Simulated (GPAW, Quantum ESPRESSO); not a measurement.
## Cl K ELNES/XANES of NaCl (Fm-3m) from DFT

Aim: the Cl K edge of NaCl (Fm-3m) by two routes, a Lanczos recursion (XSpectra) and a sum over empty bands (GPAW), to see which features are robust.

Method: core-hole supercells, plane-wave PAW PBE (first program; GPAW 26.7.0 follows as the second), in Quantum ESPRESSO 7.5.

An experiment to compare with: “Solubility, speciation and local environment of chlorine in zirconolite glass–ceramics for the immobilisation of plutonium residues” (2020, pmc:9056643). The solubility and local environment of chlorine in hot isostatically pressed zirconolite-aluminosilicate glass-ceramics for waste immobilisation were determined. Diffraction, electron microscopy with X-ray microanalysis and Cl K-edge XANES compared with reference chlorides and minerals were used. It reports Cl K-edge features by Cl K-edge XANES on reference compound powder dispersed in a polyethylene glycol pellet; the values are set beside the results at the end.

Most raw output is cut from this account.

The database entry behind the starting cell differs from later determinations by our own check (an axis about 0.4 % short against later determinations), so it need not match the best structure at ambient conditions.

**1. The starting structure**

It takes space group Fm-3m (No. 225, cubic). Conventional cell: a = 5.620 Å, b = 5.620 Å, c = 5.620 Å, α = 90.00°, β = 90.00°, γ = 90.00°. Nearest to Cl lie 6 Na at 2.81 Å. Na has 6 Cl at 2.81 Å nearest. Farther neighbours and most contacts between anions are not listed.

**2. The field without a hole (Quantum ESPRESSO)**

The ground state comes first: it tells whether the system has a gap, which decides how the excited electron is treated.

The PAW data sets are made with ld1.x, with reconstruction data.

File scf.in:

```
&control
   calculation='scf', prefix='x', pseudo_dir='../pp', outdir='tmp', tprnfor=.true.
/
&system
   ibrav=0, nat=2, ntyp=2, nbnd=12
   ecutwfc=62, ecutrho=360
   occupations='smearing', smearing='mv', degauss=0.015
/
&electrons
   conv_thr=2.0e-08, electron_maxstep=120
   mixing_beta=0.5
/
ATOMIC_SPECIES
Cl3 1.0 Cl.pbe-nl-kjpaw.UPF
Na 1.0 Na.pbe-spnl-kjpaw.UPF
CELL_PARAMETERS angstrom
  0.00000000 2.81000000 2.81000000
  2.81000000 0.00000000 2.81000000
  2.81000000 2.81000000 0.00000000
ATOMIC_POSITIONS crystal
Cl3  0.50000000 0.50000000 0.50000000
Na   0.00000000 0.00000000 0.00000000
K_POINTS automatic
8 8 8 0 0 0
```

Command:

```bash
> OMP_NUM_THREADS=1 mpirun --oversubscribe --bind-to none -np 4 pw.x -nk 4 -in scf.in > scf.out
```

It took 26 s on 4 MPI ranks of Intel Xeon at 2.50GHz (Skylake/Cascade Lake), shared host; peak memory 0.07 GiB; 63 s of CPU time.

Absorbing atoms carry a label of their own (element plus a letter or digit), as the spectrum program needs them as separate species.

The mesh shows a gap of 5.15 eV, so the hole is first treated in a charged cell, without the excited electron.

**3. Spectrum without a core hole, Cl atom 1 (Quantum ESPRESSO)**

Without a hole the spectrum is the empty density of states of the right symmetry on the absorber, weighted by matrix elements. It needs only the small cell and serves as the baseline.

The absorber has 6 Na at 2.81 Å (octahedral, site symmetry m-3m).

File xspectra.in:

```
&input_xspectra
   calculation='xanes_dipole', edge='K'
   prefix='x', outdir='tmp', xiabs=1, xe0=3.6153
   xonly_plot=.false., x_save_file='xanes.sav'
   xniter=3000, xcheck_conv=20, xerror=0.005
   xcoordcrys=.false., xepsilon(1)=1, xepsilon(2)=0, xepsilon(3)=0
/
&plot
   xnepoint=413, xemin=-10, xemax=45, terminator=.true., cut_occ_states=.true.
   xgamma=0.4
/
&pseudos
   filecore='../Cl.wfc'
/
&cut_occ
   cut_desmooth=0.1, cut_stepl=0.05, cut_stepu=0.05, cut_ierror=1e-5
/
7 7 7 0 0 0
```

Command:

```bash
> OMP_NUM_THREADS=1 mpirun --oversubscribe --bind-to none -np 4 xspectra.x -nk 4 -in xspectra.in > xspectra.out
```

It took 1.7 min on 4 MPI ranks; peak memory 0.08 GiB; 4.5 min of CPU time.

The Cl K spectrum, Cl atom 1, no core hole (energy from the lowest empty level; intensity scaled to a mean of 1 over the first 20 eV; the points at xe0, where the cut of filled states can leave a spike, are interpolated):

| E (eV) | intensity |
| --- | --- |
| -2.0 | 0.04 |
| -1.5 | 0.04 |
| -1.0 | 0.05 |
| -0.5 | 0.07 |
| 0.0 | 0.09 |
| 0.5 | 0.15 |
| 1.0 | 0.21 |
| 1.5 | 0.37 |
| 2.0 | 0.51 |
| 2.5 | 0.77 |
| 3.0 | 0.90 |
| 3.5 | 1.12 |
| 4.0 | 1.39 |
| 4.5 | 2.02 |
| 5.0 | 2.40 |
| 5.5 | 1.77 |
| 6.0 | 1.08 |
| 6.5 | 0.78 |
| 7.0 | 0.76 |
| 7.5 | 0.76 |
| 8.0 | 0.61 |
| 8.5 | 0.79 |
| 9.0 | 0.94 |
| 9.5 | 0.83 |
| 10.0 | 0.79 |
| 10.5 | 0.67 |
| 11.0 | 0.58 |
| 11.5 | 0.89 |
| 12.0 | 1.15 |
| 12.5 | 1.24 |
| 13.0 | 1.54 |
| 13.5 | 1.50 |
| 14.0 | 1.50 |
| 14.5 | 1.40 |
| 15.0 | 1.68 |
| 15.5 | 1.44 |
| 16.0 | 1.25 |
| 16.5 | 0.86 |
| 17.0 | 0.72 |
| 17.5 | 0.80 |
| 18.0 | 0.96 |
| 18.5 | 0.80 |
| 19.0 | 0.76 |
| 19.5 | 0.84 |
| 20.0 | 0.65 |
| 20.5 | 0.66 |
| 21.0 | 0.66 |
| 21.5 | 0.82 |
| 22.0 | 0.82 |
| 22.5 | 0.79 |
| 23.0 | 0.78 |
| 23.5 | 0.74 |
| 24.0 | 0.91 |
| 24.5 | 1.19 |
| 25.0 | 0.90 |
| 25.5 | 0.86 |
| 26.0 | 0.82 |
| 26.5 | 0.85 |
| 27.0 | 0.88 |
| 27.5 | 1.13 |
| 28.0 | 1.18 |
| 28.5 | 1.04 |
| 29.0 | 1.09 |
| 29.5 | 1.04 |
| 30.0 | 1.03 |
| 30.5 | 1.00 |
| 31.0 | 0.93 |
| 31.5 | 0.80 |
| 32.0 | 0.94 |

Main maxima below 24 eV (height): 4.9 eV (2.44), 8.9 eV (0.96), 13.2 eV (1.58), 13.9 eV (1.54), 14.9 eV (1.68) and 18.1 eV (0.99). A K edge sees empty p states on the absorber.

**4. Another broadening**

The final state's lifetime shortens with energy, so measured features broaden above the edge; the saved Lanczos coefficients are redrawn with a width that grows.

File xspectra_plot.in:

```
&input_xspectra
   calculation='xanes_dipole', edge='K'
   prefix='x', outdir='tmp', xiabs=1, xe0=3.6153
   xonly_plot=.true., x_save_file='xanes.sav'
   xniter=3000, xcheck_conv=20, xerror=0.005
   xcoordcrys=.false., xepsilon(1)=1, xepsilon(2)=0, xepsilon(3)=0
/
&plot
   xnepoint=413, xemin=-10, xemax=45, terminator=.true., cut_occ_states=.true.
   gamma_mode='variable', gamma_energy(1)=4, gamma_energy(2)=25, gamma_value(1)=0.32, gamma_value(2)=2.5
/
&pseudos
   filecore='../Cl.wfc'
/
&cut_occ
   cut_desmooth=0.1, cut_stepl=0.05, cut_stepu=0.05, cut_ierror=1e-5
/
7 7 7 0 0 0
```

Command:

```bash
> OMP_NUM_THREADS=1 xspectra.x -in xspectra_plot.in > xspectra_plot.out
```

The job ended after 12 s (1 MPI rank; peak memory 0.05 GiB).

With a Lorentzian half width 0.32 eV up to 4 eV, rising linearly to 2.5 eV at 25 eV (counted from xe0, 2.6 eV below the zero used here), the maxima are 4.9 eV (2.03) and 14.0 eV (1.28).

**5. Supercell without a hole, the energy reference (Quantum ESPRESSO)**

The photon energy needs a difference of total energies, so the cell and mesh of the coming hole run are first run without a hole.

File scf.in:

```
&control
   calculation='scf', prefix='x', pseudo_dir='../pp', outdir='tmp', tprnfor=.true.
/
&system
   ibrav=0, nat=8, ntyp=2, nbnd=36
   ecutwfc=62, ecutrho=360
   occupations='fixed'
/
&electrons
   conv_thr=8.0e-08, electron_maxstep=120
   mixing_beta=0.5
/
ATOMIC_SPECIES
Cl 1.0 Cl.pbe-nl-kjpaw.UPF
Na 1.0 Na.pbe-spnl-kjpaw.UPF
CELL_PARAMETERS angstrom
  0.00000000 -5.62000000 0.00000000
  -5.62000000 0.00000000 0.00000000
  0.00000000 0.00000000 -5.62000000
ATOMIC_POSITIONS crystal
Cl   0.50000000 0.50000000 0.50000000
Cl   0.00000000 0.50000000 0.00000000
Cl   0.50000000 0.00000000 0.00000000
Cl   0.00000000 0.00000000 0.50000000
Na   0.00000000 0.00000000 0.00000000
Na   0.50000000 0.00000000 0.50000000
Na   0.00000000 0.50000000 0.50000000
Na   0.50000000 0.50000000 0.00000000
K_POINTS automatic
3 3 3 0 0 0
```

Command:

```bash
> OMP_NUM_THREADS=1 mpirun --oversubscribe --bind-to none -np 4 pw.x -nk 4 -in scf.in > scf.out
```

Run time: 49 s. Hardware: 4 MPI ranks; peak memory 0.17 GiB; 2.1 min of CPU time.

Reference energy: -67926.909 eV with the cores included.

**6. The atom with a core hole (Quantum ESPRESSO)**

The frozen core must hold the hole, so the absorber gets a data set of its own.

File Cl.pbe-nl-kjpaw-1sch.ld1.in:

```
&input
   title='Cl', zed=17., rel=1, iswitch=3, dft='PBE',
   config='1s1 2s2 2p6 3s2 3p6 3d-1'
/
&inputp
   file_pseudopw='Cl.pbe-nl-kjpaw-1sch.UPF', author='',
   lpaw=.true.,
   pseudotype=3,
   lloc=2,
   which_augfun='PSQ',
   rmatch_augfun_nc=.true.,
   nlcc=.true.,
   new_core_ps=.true.,
   rcore=1.3,
   tm=.true.,
   zval=8,
   lgipaw_reconstruction=.true., use_paw_as_gipaw=.true.
/
5
3S  1  0  2.00  0.00  1.20  1.30  0.0
3S  1  0  0.00  6.20  1.20  1.30  0.0
3P  2  1  6.00  0.00  1.30  1.60  0.0
3P  2  1  0.00  3.20  1.30  1.60  0.0
3D  3  2  0.00  1.50  1.10  1.10  0.0
```

Command:

```bash
> ld1.x < Cl.pbe-nl-kjpaw-1sch.ld1.in > Cl.pbe-nl-kjpaw-1sch.ld1.out
```

It took 1.5 s on 1 MPI rank; peak memory 0.13 GiB.

Removing the core electron and adding it to the valence shell costs the free atom 2830.3 eV.

**7. Supercell with FCH, Cl atom 1 (Quantum ESPRESSO)**

The holes are 5.6 Å apart. The excited electron is left out and a uniform background balances the charge.

scf.in: that of step 5 with these lines changed.

```diff
@@ -4,5 +4,6 @@
 &system
-   ibrav=0, nat=8, ntyp=2, nbnd=36
+   ibrav=0, nat=8, ntyp=3, nbnd=36
    ecutwfc=62, ecutrho=360
    occupations='fixed'
+   tot_charge=1
 /
@@ -13,2 +14,3 @@
 ATOMIC_SPECIES
+Cl0 1.0 Cl.pbe-nl-kjpaw-1sch.UPF
 Cl 1.0 Cl.pbe-nl-kjpaw.UPF
@@ -20,3 +22,3 @@
 ATOMIC_POSITIONS crystal
-Cl   0.50000000 0.50000000 0.50000000
+Cl0  0.50000000 0.50000000 0.50000000
 Cl   0.00000000 0.50000000 0.00000000
```

Command:

```bash
> OMP_NUM_THREADS=1 mpirun --oversubscribe --bind-to none -np 4 pw.x -nk 4 -in scf.in > scf.out
```

Wall time 44 s (4 MPI ranks); peak memory 0.17 GiB.

Energy with the hole: -65095.629 eV, cores included.

**8. Spectrum with FCH, Cl atom 1 (Quantum ESPRESSO)**

The Lanczos recursion gives the spectrum without computing empty bands; each polarisation needs a run of its own on the full k mesh. xe0 is set between filled and empty states, and states below it are cut. The file of filecore holds the core orbital, taken from the hole-free data set.

xspectra.in: that of step 3 with these lines changed.

```diff
@@ -2,3 +2,3 @@
    calculation='xanes_dipole', edge='K'
-   prefix='x', outdir='tmp', xiabs=1, xe0=3.6153
+   prefix='x', outdir='tmp', xiabs=1, xe0=3.7486
    xonly_plot=.false., x_save_file='xanes.sav'
@@ -17,2 +17,2 @@
 /
-7 7 7 0 0 0
+4 4 4 0 0 0
```

Command:

```bash
> OMP_NUM_THREADS=1 mpirun --oversubscribe --bind-to none -np 4 xspectra.x -nk 4 -in xspectra.in > xspectra.out
```

Elapsed: 3.9 min, on 4 MPI ranks; peak memory 0.14 GiB.

The Cl K spectrum, Cl atom 1, full core hole (charged cell) (energy from the lowest empty level; intensity scaled to a mean of 1 over the first 20 eV; the points at xe0, where the cut of filled states can leave a spike, are interpolated):

| E (eV) | intensity |
| --- | --- |
| -2.0 | 0.04 |
| -1.4 | 0.05 |
| -0.8 | 0.06 |
| -0.2 | 0.08 |
| 0.4 | 0.13 |
| 1.0 | 0.24 |
| 1.6 | 0.35 |
| 2.2 | 0.74 |
| 2.8 | 1.14 |
| 3.4 | 1.37 |
| 4.0 | 1.74 |
| 4.6 | 2.31 |
| 5.2 | 2.08 |
| 5.8 | 1.13 |
| 6.4 | 0.71 |
| 7.0 | 0.51 |
| 7.6 | 0.55 |
| 8.2 | 0.52 |
| 8.8 | 0.78 |
| 9.4 | 0.63 |
| 10.0 | 0.75 |
| 10.6 | 1.13 |
| 11.2 | 0.91 |
| 11.8 | 1.30 |
| 12.4 | 1.65 |
| 13.0 | 1.49 |
| 13.6 | 1.53 |
| 14.2 | 1.59 |
| 14.8 | 1.16 |
| 15.4 | 0.87 |
| 16.0 | 1.01 |
| 16.6 | 1.07 |
| 17.2 | 0.77 |
| 17.8 | 0.78 |
| 18.4 | 0.74 |
| 19.0 | 0.76 |
| 19.6 | 0.81 |
| 20.2 | 0.73 |
| 20.8 | 0.62 |
| 21.4 | 0.73 |
| 22.0 | 0.79 |
| 22.6 | 0.80 |
| 23.2 | 1.20 |
| 23.8 | 1.17 |
| 24.4 | 0.96 |
| 25.0 | 1.11 |
| 25.6 | 1.12 |
| 26.2 | 1.23 |
| 26.8 | 1.03 |
| 27.4 | 1.27 |
| 28.0 | 1.26 |
| 28.6 | 1.20 |
| 29.2 | 1.01 |
| 29.8 | 1.02 |
| 30.4 | 0.88 |
| 31.0 | 0.98 |
| 31.6 | 0.85 |

Main maxima below 24 eV (height): 4.8 eV (2.42), 10.6 eV (1.13), 12.3 eV (1.67), 14.3 eV (1.61), 16.7 eV (1.08) and 23.5 eV (1.43). 

The hole costs E(hole) − E(ground) = 2831.28 eV, and the lowest empty level of the hole cell lies at 6.02 eV, which puts the zero at 2837.30 eV. One term is added: -17.92 eV, since the hole is spin-paired here and a spin-polarised one costs that much less in the free atom (computed apart). The photon energy is then 2819.38 eV. The functional and the charged cell's background leave an error of a few eV in such absolute values.

**9. Another broadening**

xspectra_plot.in: that of step 4 with these lines changed.

```diff
@@ -2,3 +2,3 @@
    calculation='xanes_dipole', edge='K'
-   prefix='x', outdir='tmp', xiabs=1, xe0=3.6153
+   prefix='x', outdir='tmp', xiabs=1, xe0=3.7486
    xonly_plot=.true., x_save_file='xanes.sav'
@@ -17,2 +17,2 @@
 /
-7 7 7 0 0 0
+4 4 4 0 0 0
```

Command:

```bash
> OMP_NUM_THREADS=1 xspectra.x -in xspectra_plot.in > xspectra_plot.out
```

The job ended after 4.4 s (1 MPI rank; peak memory 0.04 GiB).

With a Lorentzian half width 0.32 eV up to 4 eV, rising linearly to 2.5 eV at 25 eV (counted from xe0, 2.3 eV below the zero used here), the maxima are 4.7 eV (2.08) and 13.0 eV (1.29).

**10. Supercell with XCH, Cl atom 1 (Quantum ESPRESSO)**

The holes are 5.6 Å apart. The excited electron is kept in the cell, where it fills the lowest empty states and screens the hole.

Changed against the first core-hole run: core hole to XCH.

scf.in: that of step 7 with these lines changed.

```diff
@@ -4,6 +4,5 @@
 &system
-   ibrav=0, nat=8, ntyp=3, nbnd=36
+   ibrav=0, nat=8, ntyp=3, nbnd=40
    ecutwfc=62, ecutrho=360
-   occupations='fixed'
-   tot_charge=1
+   occupations='smearing', smearing='gaussian', degauss=0.003
 /
```

Command:

```bash
> OMP_NUM_THREADS=1 mpirun --oversubscribe --bind-to none -np 4 pw.x -nk 4 -in scf.in > scf.out
```

Run time: 51 s. Hardware: 4 MPI ranks; peak memory 0.18 GiB; 2.2 min of CPU time.

Energy with the hole: -65088.501 eV, cores included.

**11. Excitation energy, Cl atom 1 (Quantum ESPRESSO)**

With the excited electron kept in the cell the system stays neutral, and the energy difference is an excitation energy by itself. In a small cell that electron takes up a good share of the lowest empty band, or all of one, which shifts the value from the true onset.

The total-energy difference is 2838.41 eV. With the free-atom term of -17.92 eV for this edge, the photon energy is 2820.49 eV.

**12. Ground state of the crystal (GPAW)**

The second program starts from its own ground state, on the same cell and functional.

File scf.py:

```python
import numpy as np
from ase import Atoms
from ase.parallel import parprint, paropen
from gpaw import GPAW, PW, FermiDirac, Mixer, MixerDif, setup_paths
from gpaw.test import gen
setup_paths.insert(0, '.')
gen('Cl', name='nch1s', xcname='PBE', corehole=(1, 0, 0), write_xml=True)
from gpaw.mpi import world
world.barrier()

atoms = Atoms('ClNa',
    cell=[[0, 2.81, 2.81],
     [2.81, 0, 2.81],
     [2.81, 2.81, 0]],
    scaled_positions=[[0.5, 0.5, 0.5],
     [0, 0, 0]],
    pbc=True)
atoms.calc = calc = GPAW(legacy_gpaw=True, mode=PW(500, force_complex_dtype=True), xc='PBE', setups={0: 'nch1s'},
    kpts={'size': (8, 8, 8), 'gamma': True}, occupations=FermiDirac(0.05),
    charge=0, mixer=Mixer(0.1, 5, 50), maxiter=150,
    convergence={'density': 0.0001, 'eigenstates': 1e-6}, txt='scf.txt')
energy = atoms.get_potential_energy() + calc.get_reference_energy()
ef = calc.get_fermi_level()
out = dict(energy=energy, fermi=ef, forces=atoms.get_forces().tolist())
parprint(f'all-electron energy {energy:.4f} eV, Fermi level {ef:.4f} eV')
ev = np.array([[calc.get_eigenvalues(k, s) for k in range(len(calc.get_ibz_k_points()))] for s in range(calc.get_number_of_spins())])
out['homo'], out['lumo'], out['counts'] = ev[ev < ef].max(), ev[ev > ef].min(), sorted(set((ev < ef).sum((0, 2)).tolist()))
out['filled'] = (ev[:, 0] < ef).sum(1).tolist()
import json
with paropen('out.json', 'w') as f:
    json.dump(out, f)
```

Command:

```bash
> OMP_NUM_THREADS=1 mpirun -n 4 gpaw python scf.py
```

The mesh shows a gap of 5.16 eV, so the hole is first treated in a charged cell, without the excited electron.

**13. Spectrum without a core hole, Cl atom 1 (GPAW)**

Without a hole the spectrum is the empty density of states of the right symmetry on the absorber, weighted by matrix elements. It needs only the small cell and serves as the baseline. The data set with a hole of occupation 0 only carries the core orbital.

File xas.py:

```python
import numpy as np
from ase import Atoms
from ase.parallel import parprint, paropen
from gpaw import GPAW, PW, FermiDirac, Mixer, MixerDif, setup_paths
from gpaw.test import gen
setup_paths.insert(0, '.')
gen('Cl', name='nch1s', xcname='PBE', corehole=(1, 0, 0), write_xml=True)
from gpaw.mpi import world
world.barrier()

atoms = Atoms('ClNa',
    cell=[[0, 2.81, 2.81],
     [2.81, 0, 2.81],
     [2.81, 2.81, 0]],
    scaled_positions=[[0.5, 0.5, 0.5],
     [0, 0, 0]],
    pbc=True)
atoms.calc = calc = GPAW(legacy_gpaw=True, mode=PW(500, force_complex_dtype=True), xc='PBE', setups={0: 'nch1s'},
    kpts={'size': (8, 8, 8), 'gamma': True}, occupations=FermiDirac(0.02),
    charge=0, mixer=Mixer(0.1, 5, 50), maxiter=150,
    convergence={'density': 0.0001, 'eigenstates': 1e-6}, txt='scf.txt')
energy = atoms.get_potential_energy() + calc.get_reference_energy()
ef = calc.get_fermi_level()
out = dict(energy=energy, fermi=ef, forces=atoms.get_forces().tolist())
parprint(f'all-electron energy {energy:.4f} eV, Fermi level {ef:.4f} eV')
ev = np.array([[calc.get_eigenvalues(k, s) for k in range(len(calc.get_ibz_k_points()))] for s in range(calc.get_number_of_spins())])
out['homo'], out['lumo'], out['counts'] = ev[ev < ef].max(), ev[ev > ef].min(), sorted(set((ev < ef).sum((0, 2)).tolist()))
out['filled'] = (ev[:, 0] < ef).sum(1).tolist()

from ase.units import Ha
from gpaw.xas import dipole_matrix_elements
nb = int(calc.get_number_of_electrons() / 2) + 30
top = nb
nscf = calc.fixed_density(kpts={'size': (7, 7, 7), 'gamma': True},
    convergence={'eigenstates': 1.0}, txt='nscf.txt')
nscf.diagonalize_full_hamiltonian(nbands=nb)
cell = atoms.cell.array
ops = [cell.T @ U.T @ np.linalg.inv(cell.T) for U in nscf.wfs.kd.symmetry.op_scc]
filled = [7]  # bands filled in the ground state, by spin
E = np.arange(-25, 34, 0.1)
fwhm = np.interp(E, [4, 25], [0.9, 3.5])
Y, X, zero, highest = 0, 0, 1e9, 1e9
for spin in range(nscf.get_number_of_spins()):
    wfs = nscf.wfs
    mine = wfs.bd.get_slice()  # this rank's bands
    A = dipole_matrix_elements(wfs.setups[0])
    eps = np.zeros((wfs.kd.nibzkpts, nb))
    d = np.zeros((3, A.shape[1], wfs.kd.nibzkpts, nb), complex)
    for kpt in wfs.kpt_u:
        if kpt.s == spin and 0 in kpt.P_ani:
            eps[kpt.k, mine] = kpt.eps_n * Ha
            d[:, :, kpt.k, mine] = (kpt.weight * wfs.nspins / 2) ** 0.5 * np.inner(A, kpt.P_ani[0])
    world.sum(eps)
    world.sum(d)
    T = np.einsum('amkn,bmkn->abkn', d, d.conj()).real
    T = sum(np.einsum('ai,ijkn,bj->abkn', R, T, R) for R in ops) / len(ops)
    empty = np.ones_like(eps, bool) & (np.arange(nb) >= filled[spin])
    zero, highest = min(zero, eps[empty].min()), min(highest, eps[:, top - 1].min())
    lines = [(eps, T, empty)] if spin == 0 else lines + [(eps, T, empty)]
for eps, T, empty in lines:
    f = np.einsum('aakn->akn', T).reshape(3, -1)
    x = eps.ravel() - zero
    w = np.interp(x, E, fwhm) / 2.35482
    g = np.exp(-0.5 * ((E[:, None] - x) / w) ** 2) / (w * (2 * np.pi) ** 0.5)
    Y = Y + (f * empty.ravel()) @ g.T
    X = X + (f * ~empty.ravel()) @ g.T
out.update(E=E.round(2).tolist(), xas=Y.tolist(), xes=X.tolist(), zero=zero, valid=highest - zero, nk=len(eps), nb=nb)
for i in range(0, len(E), 10):
    parprint(f'{E[i]:7.2f}', *(f'{v:10.3e}' for v in Y[:, i]))
import json
with paropen('out.json', 'w') as f:
    json.dump(out, f)
```

Command:

```bash
> OMP_NUM_THREADS=1 mpirun -n 4 gpaw python xas.py
```

The Cl K spectrum, Cl atom 1, no core hole (energy from the lowest empty level; intensity scaled to a mean of 1 over the first 20 eV):

| E (eV) | intensity |
| --- | --- |
| -2.0 | 0.00 |
| -1.0 | 0.00 |
| 0.0 | 0.01 |
| 1.0 | 0.12 |
| 2.0 | 0.47 |
| 3.0 | 0.93 |
| 4.0 | 1.53 |
| 5.0 | 2.87 |
| 6.0 | 0.98 |
| 7.0 | 0.63 |
| 8.0 | 0.61 |
| 9.0 | 0.85 |
| 10.0 | 0.71 |
| 11.0 | 0.69 |
| 12.0 | 1.13 |
| 13.0 | 1.48 |
| 14.0 | 1.57 |
| 15.0 | 1.46 |
| 16.0 | 1.14 |
| 17.0 | 0.85 |
| 18.0 | 0.78 |
| 19.0 | 0.73 |
| 20.0 | 0.67 |
| 21.0 | 0.67 |
| 22.0 | 0.73 |
| 23.0 | 0.78 |
| 24.0 | 0.83 |
| 25.0 | 0.86 |
| 26.0 | 0.88 |
| 27.0 | 0.92 |
| 28.0 | 0.97 |
| 29.0 | 0.98 |
| 30.0 | 0.95 |
| 31.0 | 0.90 |
| 32.0 | 0.87 |

Main maxima below 24 eV (height): 4.9 eV (2.91), 9.1 eV (0.85) and 13.9 eV (1.57). 

The same matrix elements for filled bands give the Cl K emission of Cl atom 1 (ground-state approximation; energy from the lowest empty level, largest value 1):

| E (eV) | emission |
| --- | --- |
| -24.00 | 0.00 |
| -23.25 | 0.00 |
| -22.50 | 0.00 |
| -21.75 | 0.00 |
| -21.00 | 0.00 |
| -20.25 | 0.00 |
| -19.50 | 0.00 |
| -18.75 | 0.00 |
| -18.00 | 0.00 |
| -17.25 | 0.00 |
| -16.50 | 0.00 |
| -15.75 | 0.00 |
| -15.00 | 0.00 |
| -14.25 | 0.00 |
| -13.50 | 0.00 |
| -12.75 | 0.00 |
| -12.00 | 0.00 |
| -11.25 | 0.00 |
| -10.50 | 0.00 |
| -9.75 | 0.00 |
| -9.00 | 0.00 |
| -8.25 | 0.00 |
| -7.50 | 0.06 |
| -6.75 | 0.45 |
| -6.00 | 0.83 |
| -5.25 | 0.69 |
| -4.50 | 0.04 |
| -3.75 | 0.00 |
| -3.00 | 0.00 |
| -2.25 | 0.00 |
| -1.50 | 0.00 |
| -0.75 | 0.00 |
| 0.00 | 0.00 |
| 0.75 | 0.00 |
| 1.50 | 0.00 |
| 2.25 | 0.00 |
| 3.00 | 0.00 |

Emission maxima: -5.6 eV (1.00).

[end of part 1 of 2]

[Logs are printed without paths, hosts, clocks, repeated set-up lines and the standing remarks that a program may print on its own settings, such as how far it seeks lower states.]

[Hosts, paths, dates, database ids (printed as entryN), source tags and the programs' standing remarks are cut or masked in the printed files.]

[Lists of maxima count a maximum above −3 eV only where it reaches 4 % of the highest in the window and stands out from its surroundings by 2 % of it (1.5 % where it reaches 55 %); shoulders and weaker maxima are passed over, and of the rest the first, up to two pre-edge ones and the few strongest are named.]
